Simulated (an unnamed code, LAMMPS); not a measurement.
# Settings and their price: liquid 68SiO2-14MgO-18Li2O (mol %) at 2000 K (160 atoms)

Density of this cell: 2.33 g/cm³. The cell holds 160 atoms: 38 Si, 8 Mg, 20 Li and 94 O. Cell: a = 12.739 Å, b = 12.739 Å, c = 12.739 Å, α = 90.0°, β = 90.0°, γ = 90.0°. 160 atoms (38 Si, 8 Mg, 20 Li, 94 O) placed at random at 2.33 g/cm³, melted at 4000 K for 10 ps at fixed volume with the Morse and Coulomb pair potential with partial charges (Pedone, Malavasi, Menziani, Cormack and Segre, J. Phys. Chem. B 110, 11780 (2006)). Snapshot at the end of a hold of 10 ps at 2000 K and fixed volume.

Geometry: as in the input.

Reference run: Kohn-Sham DFT, PBE, PAW (set soft_2), plane waves (unnamed code), cutoff 420 eV, Γ point, fixed occupations.

```
r.m.s. force component                           : 2.975 eV/Å
pressure                                         : 6.062 GPa
gap (highest filled to lowest empty level) : 1.619 eV
SCF cycles                                       : 11
time                                             : 15 s on 8 threads of Intel Xeon 6975P-C (Granite Rapids), shared host
```

Q: Estimate how much each variant changes the results, and its time and memory.
- support functions low
- own harder PAW set (930 eV)
- r2SCAN+rVV10 (500 eV)
- cutoff 200 eV

Each row is set against the plane-wave reference (Kohn-Sham DFT, PBE, PAW (set soft_2), plane waves; r.m.s. force component 2.98 eV/Å). Energies are set beside the reference only for runs with its functional, potentials and electron count. The program adds a Pulay correction for the finite basis to its stress, so pressure follows the cutoff otherwise than in a code without one. Times are for 8 threads of Intel Xeon 6975P-C (Granite Rapids), shared host. The reference's time includes ELF and grids, which some other runs skip.

| run | Δ force, r.m.s. (meV/Å) | share of r.m.s. force (%) | Δ energy (meV/atom) | Δ pressure (GPa) | Δ gap (eV) | cycles | time | host memory (GiB) |
| --- | --- | --- | --- | --- | --- | --- | --- | --- |
| reference | - | - | - | - | - | 11 | 15 s | 3.4 |
| support functions low | 0.817 | 0.0275 | -4.32 | 0.0056 | 0.001 | 14 | 69 s | 4.7 |
| own harder PAW set (930 eV) | 12.7 | 0.428 | - | -0.0625 | 8.0e-4 | 14 | 52 s | 10 |
| r2SCAN+rVV10 (500 eV) | 150 | 5.04 | - | -4.90 | 0.456 | 11 | 83 s | 8.2 |
| cutoff 200 eV | 482 | 16.2 | 4085 | 0.904 | -0.162 | 12 | 7.1 s | 1.5 |

Among the changes of functional, dispersion, potentials or spin set against this reference, r2SCAN+rVV10 (500 eV) moves the forces most, by 150 meV/Å r.m.s. (5.0 %). Among numerical settings the force difference runs from 0.82 meV/Å (support functions low) to 482 meV/Å (cutoff 200 eV). At 160 atoms the run with support functions low takes roughly 4.7 times the time of plane waves (whose run also made extra analyses, so the like-for-like ratio is larger), in 14 SCF cycles against 11. Differences between support functions and plane waves include what basis error the plane-wave run still has. 

[Logs are printed without paths, hosts, clocks, repeated set-up lines and the standing remarks that a program may print on its own settings, such as how far it seeks lower states.]

[Hosts, paths, dates, database ids (printed as entryN), source tags and the programs' standing remarks are cut or masked in the printed files.]
